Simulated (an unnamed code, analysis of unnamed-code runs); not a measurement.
Entries from a set of simulations; values are calculated unless marked as measured.

**An added hole started on Mn in K2MnF4 (I4/mmm)**

The cell holds 56 atoms: 16 K, 8 Mn and 32 F. Its edges and angles: a = 8.389 Å, b = 8.389 Å, c = 13.155 Å, α = 90.0°, β = 90.0°, γ = 90.0°. It derives from K2MnF4 (space group I4/mmm). Nearest the centre at fractional (0.250, 0.500, 0.500): F26 at 0.01 Å, Mn20 at 2.10 Å, Mn6 at 2.10 Å, K17 at 2.85 Å, K45 at 2.85 Å, K43 at 2.86 Å, K15 at 2.86 Å, F22 at 2.95 Å. The cell carries charge +1.

* method: plane-wave PAW DFT, PBEsol+U; relaxation of all atoms of a supercell at fixed charge in a uniform background; PAW set soft_1 (and 2 further levels or steps)
* program: the unnamed code and analysis of the unnamed code runs 0.2.0
* settings of one run: cutoff 420 eV, 1×1×1 k-mesh, smearing width 0.01 eV, sites (19, 5), host order ferromagnetic, high spin, PAW set soft 1, cell from the host's, relaxed in a run of its own, Hubbard terms Mn d U_eff 4 eV
* cost: 2 runs, 72 s in all on 8 threads of Arm Neoverse V2, shared host (the runs of this entry)
* notes: The cell carries charge +1 in a uniform background. The run is spin-polarised, with a total moment of 39.00 μB a cell (absolute 39.19). One k-point samples the zone, so gaps and level spacings can miss the band edges. What this leaves open: sampling at the zone centre alone can move energies of charged and open-shell states by tenths of an eV or more in cells of this size; the images are only 8.4 Å apart; gap and trapping depend on the U chosen (Mn d 4.0 eV).
* carrier trapped on the chosen site: no
* size of the moment change on that site: 0.07 μB

With PBEsol+U (4 eV) (Mn d 4.0 eV) the hole does not stay on the chosen Mn atom: it is spread over about 21 atoms in effect, so no hop between such sites was computed. The magnetic order was assumed and need not be the ground state; parallel spins on neighbours help a carrier to spread. The search for lower electronic states was switched off. Another U, a hybrid or another start may give another answer.

[Hosts, paths, dates, database ids (printed as entryN), source tags and the programs' standing remarks are cut or masked in the printed files.]
